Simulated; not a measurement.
# Quasiparticle gap of HgS (Cinnabar)

Wanted: the gap of HgS (Cinnabar) with a many-body correction, and the time that it takes.

Program: an electronic-structure code. Level of theory: PBE, then G0W0 on it, plane waves, PAW. Results are calculated unless marked as measured.

Report form: the programs' logs are mostly left out.

In doubt: masses and optical values from hybrid runs of this build are listed as unsure (in some of the runs), which bears on the screening that GW takes from such a start.

## 1. Starting point

Symmetry: P3_221, No. 154, trigonal system. The conventional cell has a = 4.145 Å, b = 4.145 Å, c = 9.496 Å, α = 90.00°, β = 90.00°, γ = 120.00°. Nearest to Hg lie 2 S at 2.37 Å. Nearest to S lie 2 Hg at 2.37 Å. Farther neighbours and most contacts between anions are not listed.

The cell and positions come from the Crystallography Open Database and are kept as given unless a step says otherwise. Spin-orbit coupling is left out unless a step names it. The default PAW set here is soft_2. Its files were made with PBE.

## 2. Bands along the symmetry lines

Levels along a band path and on the mesh show where this functional puts the band edges.

This step: DFT, PBE, plane waves, PAW.

Contents of input.yaml:

```yaml
crystal:
  lattice:
    - [4.145, 0.0, 0.0]
    - [-2.0725, 3.5896752987, 0.0]
    - [0.0, 0.0, 9.496]
  atoms:
    - { symbol: Hg, position: [0.7198, 0.0, 0.6666666667] }
    - { symbol: Hg, position: [0.0, 0.7198, 0.3333333333] }
    - { symbol: Hg, position: [0.2802, 0.2802, 0.0] }
    - { symbol: S, position: [0.4889, 0.0, 0.1666666667] }
    - { symbol: S, position: [0.0, 0.4889, 0.8333333333] }
    - { symbol: S, position: [0.5111, 0.5111, 0.5] }
kpoints:
  mp_grid: { grid: [6, 6, 4] }
  band_path:
    path:
      - [[0.0, 0.0, 0.0], [0.5, 0.0, 0.0], [0.33333333, 0.33333333, 0.0], [0.0, 0.0, 0.0], [0.0, 0.0, 0.5], [0.5, 0.0, 0.5], [0.33333333, 0.33333333, 0.5], [0.0, 0.0, 0.5]]
      - [[0.5, 0.0, 0.5], [0.5, 0.0, 0.0]]
      - [[0.33333333, 0.33333333, 0.5], [0.33333333, 0.33333333, 0.0]]
    npoints: 10
hamiltonian:
  xc: pbe
scf:
  occupations: { method: fermi_dirac, width: 0.02 }
  n_extra_bands: 6
output:
  eigenvalues: true
  write_density: true
  write_potential: true
  elf: true
  volumetric_format: npy
```

The run is started by

```
> dft run input.yaml --threads 3 --pin off --max-ram 92160MiB --backend cuda --events-out ev --progress --plain --runs-dir out --devices 1 --max-vram 13GiB  # rebuilt from the run's record
```

It took 6.9 s on 1 × NVIDIA H100 80GB HBM3 (shared by 6 runs) with 3 threads of AMD EPYC 7R13 (Zen 3), shared host; peak memory 0.94 GiB; 5.9 s of CPU time.

This step gave:

```
filled bands         : 39
gap                  : 1.414 eV
valence top at       : k = (0.000, 0.000, 0.300)
conduction bottom at : Γ
least direct gap     : 1.448 eV
```

Over mesh and path the gap is 1.414 eV, from k = (0.000, 0.000, 0.300) to k = Γ. The least direct gap found is 1.448 eV, at k = Γ.

Electronic bands along the path, in eV, zero at the top of the highest nominally filled band:

```tsv
point	band 36	band 37	band 38	band 39	band 40	band 41	band 42	band 43
Γ	-1.41	-0.35	-0.03	-0.03	1.41	3.36	3.36	4.90
halfway	-1.54	-1.12	-0.55	-0.26	2.39	3.13	3.79	3.95
M	-2.04	-1.11	-0.75	-0.67	1.77	3.02	3.02	3.42
halfway	-1.81	-1.23	-0.95	-0.94	2.05	2.84	3.51	4.29
K	-2.62	-1.34	-0.82	-0.82	2.46	2.78	2.78	5.58
halfway	-1.54	-1.19	-1.07	-0.26	2.81	2.97	3.61	4.52
Γ	-1.41	-0.35	-0.03	-0.03	1.41	3.36	3.36	4.90
halfway	-1.28	-0.20	-0.08	0.00	1.68	3.04	3.16	4.79
A	-1.31	-0.11	-0.04	-0.04	2.33	2.33	3.01	4.82
halfway	-1.52	-0.91	-0.69	-0.29	2.51	2.93	3.56	4.15
L	-1.81	-1.75	-0.74	-0.69	2.04	2.70	3.16	4.06
halfway	-2.17	-1.92	-1.11	-0.52	2.47	2.74	3.69	4.02
H	-2.04	-1.97	-1.97	-0.59	2.74	3.39	3.39	4.93
halfway	-1.51	-1.00	-0.81	-0.50	2.65	2.86	3.65	4.65
A	-1.31	-0.11	-0.04	-0.04	2.33	2.33	3.01	4.82
jump to L	-1.81	-1.75	-0.74	-0.69	2.04	2.70	3.16	4.06
halfway	-1.91	-1.48	-0.84	-0.60	2.13	2.40	3.35	3.70
M	-2.04	-1.11	-0.75	-0.67	1.77	3.02	3.02	3.42
jump to H	-2.04	-1.97	-1.97	-0.59	2.74	3.39	3.39	4.93
halfway	-2.26	-1.61	-1.46	-0.56	2.64	2.81	3.26	5.20
K	-2.62	-1.34	-0.82	-0.82	2.46	2.78	2.78	5.58
```

ELF in the ac plane at fractional y = 0.000, with atoms of Hg and S within 0.2 Å of it. It is the smooth field of the valence electrons, not physical close to the nuclei.

Ten even steps from '_' (0.02) to '@' (0.87), each cell a mean:
```
----==--::....__________..::
::----::::..____________....
........____________________
__________________......____
______________....::::::....
..__________..::--======--::
::..______..::==++++**++++==
--::______..--==++**%%**++==
--..______..--==++**##**++==
::__________::--==++++++==--
____________....::------::..
________________..........__
____________________....____
..::::....________________..
--------::..____________..::
--====--::::....________..::
------::::--++++++--..__..::
::::::--++%%@@@@@@%%++..__..
....--++%%%%##**@@@@%%++____
__..--**%%++____**@@@@##..__
__..--**%%##--::##@@@@**..__
..::::==##@@@@@@@@@@##--____
----::::--++######**::__..::
--==----::::::--::..____..::
```
Columns run along a (4.1 Å), rows up along c (9.5 Å). Atoms in or near the plane, at fractional coordinates: Hg at (0.72, 0.67), S at (0.49, 0.17).

Valence density in the ac plane at fractional y = 0.000, with atoms of Hg and S within 0.2 Å of it. It is the smooth field of the valence electrons, not physical close to the nuclei.

Ten steps, logarithmic in the rise over the least value, from '_' (0 e/Å³) to '@' (16 e/Å³), each cell a mean:
```
::----::....______________..
....::....__________________
____________________________
____________________________
________________..........__
____________..::--==++==--..
..__________::--**%%%%##**--
::__________::++%%@@@@@@##++
..__________::==##@@@@%%##==
..__________..::++**##**==::
______________..::::--::::..
__________________......____
____________________________
........____________________
::::::::....______________..
::------::..______________..
::----::::::......________..
..::::::::--------::..______
__....::--========--::..____
____..::--==::::====::..____
____..::--==----====::..____
......::----====----....____
::::::::::::::::::..______..
::------::......__________..
```
Columns run along a (4.1 Å), rows up along c (9.5 Å). Atoms in or near the plane, at fractional coordinates: Hg at (0.72, 0.67), S at (0.49, 0.17).

## 3. One-shot GW

G0W0 replaces the xc potential by a self-energy built once from the orbitals of the start. Levels are corrected in the window of bands that the input names, at points of the mesh.

This step: G0W0 on PBE, plane waves, PAW.

input.yaml, the sections that differ from step 2:

```yaml
kpoints:
  mp_grid: { grid: [6, 6, 2] }
scf:
  occupations: { method: fixed }
gw:
  n_empty_bands: 907
  ecut_chi: 200.0
  qp_bands: [v2, c2]
  qp_kpoints: band_edges
  screening: { model: contour_deformation }
# crystal, hamiltonian: as in step 2
# output: removed
```

It took 2.7 min on 1 × NVIDIA H100 80GB HBM3 (shared by 6 runs) with 3 threads; peak memory 3.5 GiB; 4.4 min of CPU time.

This step gave:

- bands summed: 946
- RPA ε∞ on this mesh (eigenvalues): 7.292, 7.292, 9.527
- plane waves in the screening matrix: 897
- q-points in the mesh: 72
- G0W0 gap over the corrected points: 2.235 eV
- k of the valence top: 0, 0, 0
- k of the conduction bottom: 0, 0, 0
- starting gap on the mesh: 1.448 eV
- Z at the valence top: 0.7445
- Z at the conduction bottom: 0.7736
- least direct G0W0 gap over the corrected points: 2.235 eV

Over 13 of 14 irreducible mesh points the G0W0 gap is 2.235 eV, direct, at k = Γ. The PBE gap of this run on the mesh is 1.448 eV. The two states that bound the G0W0 gap lie that far apart at the start, so the correction of the gap is 2.235 − 1.448 = +0.787 eV. The start of this run differs from the step before in mesh (6×6×4 and 6×6×2).

Labels follow the order of the start: v1 is the top filled band, c1 the lowest empty one; levels that stay degenerate share a row, the window can cut a multiplet, doubted levels are not marked in this list, bands outside the window were not corrected, and the list may be a part of the corrected levels. The levels before and after the correction (eV, zero at the valence-band top of each column):

```tsv
	conduction bottom	valence top
Kohn-Sham	1.45	0.00
G0W0	2.24	0.00
```

```tsv
	level	occupation	energy (eV)
Kohn-Sham	Γ v2-v1	2	0.000
Kohn-Sham	Γ c1	0	1.448
Kohn-Sham	Γ c2	0	3.390
G0W0	Γ v2-v1	2	0.000
G0W0	Γ c1	0	2.235
G0W0	Γ c2	0	4.166
```

The parts of the quasiparticle energy for the two states that bound the G0W0 gap, in eV on the run's own scale (QP = start + Σx + Σc − Vxc, with Σc at the quasiparticle energy):

```tsv
edge	k	band	start	Σx	Σc	Vxc	Z	QP
valence top	Γ	38	8.896	−20.656	2.111	−17.850	0.745	8.202
conduction bottom	Γ	40	10.344	−15.353	−2.933	−18.380	0.774	10.437
```

## 4. Spin-orbit coupling

This run has two-component orbitals with spin-orbit coupling.

This step: DFT, PBE with spin-orbit coupling, plane waves, PAW.

input.yaml, the sections that differ from step 3:

```yaml
kpoints:
  mp_grid: { grid: [6, 6, 4] }
  band_path:
    path:
      - [0.0, 0.0, 0.0]
      - [0.5, 0.0, 0.0]
      - [0.33333333, 0.33333333, 0.0]
      - [0.0, 0.0, 0.5]
      - [0.5, 0.0, 0.5]
      - [0.33333333, 0.33333333, 0.5]
      - [0.0, 0.0, 0.3]
    npoints: 1
scf:
  occupations: { method: fixed }
  n_extra_bands: 12
magnetization:
  noncollinear: true
  spin_orbit: true
output:
  eigenvalues: true
# crystal, hamiltonian: as in step 3
# gw: removed
```

Wall time 11 s (1 × NVIDIA H100 80GB HBM3 (shared by 6 runs) with 3 threads); peak memory 0.98 GiB; 23 s of CPU time.

Numbers from this step:

```
gap                  : 1.404 eV
valence top at       : k = (0.000, 0.000, 0.300)
conduction bottom at : Γ
least direct gap     : 1.447 eV
```

Over mesh and listed points the gap is 1.404 eV, from k = (0.000, 0.000, 0.300) to k = Γ. The least direct gap found is 1.447 eV, at k = Γ. PBE+SOC against PBE: 1.404 − 1.414 = −0.010 eV, with the same mesh, set of files (read in its fully relativistic form for the spin-orbit run) and cutoff, and both edges at the same k points. The spin-orbit run sees mesh and listed points alone, so its gap is an upper bound: the coupling can move an edge off these points, the more so as this crystal has no centre of inversion, and the change over the zone, its sign included where it is small, is not known.

## 5. The runs together

Each gap is the least one over the points named; times are wall times on shared hosts, not benchmarks. A G0W0 time includes the run's own self-consistent start. Runs with listed points see these and the mesh alone, so an edge that moves elsewhere is missed. Rows marked * are further runs, not shown as steps, whose inputs differ from the G0W0 step on the same start in the columns given; solver thresholds can differ too.

```tsv
level	mesh	files, cutoff	bands summed, screening	points	gap (eV)	valence top	conduction bottom	least direct gap (eV)	time
PBE	6×6×4	soft_2 PAW, 420 eV	-	mesh and path	1.414	(0.000, 0.000, 0.300)	Γ	1.448	6.9 s
PBE+SOC	6×6×4	soft_2 PAW, 420 eV	-	mesh and listed points	1.404	(0.000, 0.000, 0.300)	Γ	1.447	11 s
G0W0@PBE*	6×6×2	soft_2 PAW, 420 eV	188, 60 eV	13 of 14 irreducible mesh points	2.199	Γ	Γ	2.199	20 s
G0W0@PBE*	6×6×2	soft_2 PAW, 420 eV	460, 120 eV	13 of 14 irreducible mesh points	2.225	Γ	Γ	2.225	41 s
G0W0@PBE	6×6×2	soft_2 PAW, 420 eV	946, 200 eV	13 of 14 irreducible mesh points	2.235	Γ	Γ	2.235	2.7 min
G0W0@PBE*	6×6×2	soft_2 PAW, 420 eV	460, 120 eV, plasmon pole	13 of 14 irreducible mesh points	2.278	Γ	Γ	2.278	55 s
```

## 6. What came out

```yaml
pbe_gap_over_mesh_and_path: 1.414 eV, from k = (0.000, 0.000, 0.300) to k = Γ
g0w0_pbe_gap_over_13_of_14_irreducible_mesh_points: 2.235 eV, direct, at k = Γ
pbe_soc_gap_over_mesh_and_listed_points: 1.404 eV
estimated_limit_in_bands_and_cutoff_on_this_mesh: 2.244 eV
gw_settings: 6×6×2 mesh, 907 empty bands, screening to 200 eV
known_limits: finite bands, screening cutoff and k mesh; no spin-orbit coupling in G0W0; d shells not analysed
```

**Reading.** Over 13 of 14 irreducible mesh points the G0W0 gap is 2.235 eV, direct, at k = Γ. The PBE gap of this run on the mesh is 1.448 eV. The two states that bound the G0W0 gap lie that far apart at the start, so the correction of the gap is 2.235 − 1.448 = +0.787 eV. The valence state moves by 8.202 − 8.896 = −0.694 eV and the conduction state by 10.437 − 10.344 = +0.093 eV, on the run's own scale; with 188 bands the edge states move by −0.170 and +0.582 eV, so the split between the edges depends on the bands and cutoff. Over mesh and path, PBE puts the valence top at k = (0.000, 0.000, 0.300), where no G0W0 correction was computed. The G0W0 gap over the whole zone is therefore not known from this run; at its settings it can only be equal to or under the 2.235 eV found, and no correction is carried over from another point. For the start itself the gap is 1.414 eV over mesh and path and 1.448 eV on the mesh of the G0W0 run, in runs that differ in mesh (6×6×4 and 6×6×2). From 188 bands and 60 eV to 946 bands and 200 eV the gap moves by 2.235 − 2.199 = +0.036 eV (rung by rung 2.199, 2.225, 2.235 eV); bands and screening cutoff rise together, so their parts are not told apart. A line in one over the bands through the two highest rungs gives 2.235 + (2.235 − 2.225) × 460 / (946 − 460) = 2.244 eV, and through the pair below 2.225 + (2.225 − 2.199) × 188 / (460 − 188) = 2.243 eV. The two agree within 0.03 eV and the same two states bound the gap in each rung, so 2.244 eV is taken as an estimate of the limit on this mesh. With the plasmon pole model in place of the contour deformation model and all else as in the G0W0@PBE row with 460 bands, the gap differs by 2.278 − 2.225 = +0.053 eV. G0W0 on other starts in this series, not shown as steps and not all at these settings: 2.670 eV on HSE06 (6×6×2, soft_2 PAW, 460 bands, 120 eV) and 2.846 eV on PBE0 (6×6×2, soft_2 PAW, 460 bands, 120 eV). PBE+SOC against PBE: 1.404 − 1.414 = −0.010 eV, with the same mesh, set of files (read in its fully relativistic form for the spin-orbit run) and cutoff, and both edges at the same k points. The spin-orbit run sees mesh and listed points alone, so its gap is an upper bound: the coupling can move an edge off these points, the more so as this crystal has no centre of inversion, and the change over the zone, its sign included where it is small, is not known. What spin-orbit coupling does to the G0W0 levels was not computed, so no sum with the G0W0 gap is formed. The G0W0 runs are scalar-relativistic. One-shot GW is known to converge slowly in bands for compounds with shallow d shells. The cell holds Hg; the filling of the d shell and its place against the gap were not analysed here. No pair of G0W0 runs that differ in the mesh alone is shown (6×6×2 is a supercell whose nearest images lie 19 Å apart), so the error from the mesh is not known here. G0W0@PBE runs of this series with other atomic data on the same mesh, not shown as steps, give 2.218 eV (hard PAW, 690 eV, 460 bands, screening to 120 eV; the table's row with the same empty bands and screening cutoff has 2.225 eV); where bands and cutoffs differ too, the part of the files is not isolated.

[Paths, hosts, dates, memory and timing lines, banners, echoed tables and standing remarks are left out of the program output.]

[Logs are printed without paths, hosts, clocks, repeated set-up lines and the standing remarks that a program may print on its own settings, such as how far it seeks lower states.]

[Runs of the session that timed out or met a known fault of the program may be left out.]

[Cells called generated may have been cut or substituted from an entry of the Crystallography Open Database or the Materials Project.]

[Hosts, paths, dates, database ids (printed as entryN), source tags and the programs' standing remarks are cut or masked in the printed files.]

[Where an RPA ε∞ is given, it is that of the G0W0 mesh and is not shown converged in it. Names of k-points follow the symmetry that the program found, which can be lower than the space group named. Band edges on a path are those of the sampled points; other points can move an edge, and change direct to indirect where valleys lie close.]

[Hybrid gaps are those of their k-mesh and are not shown converged in it.]
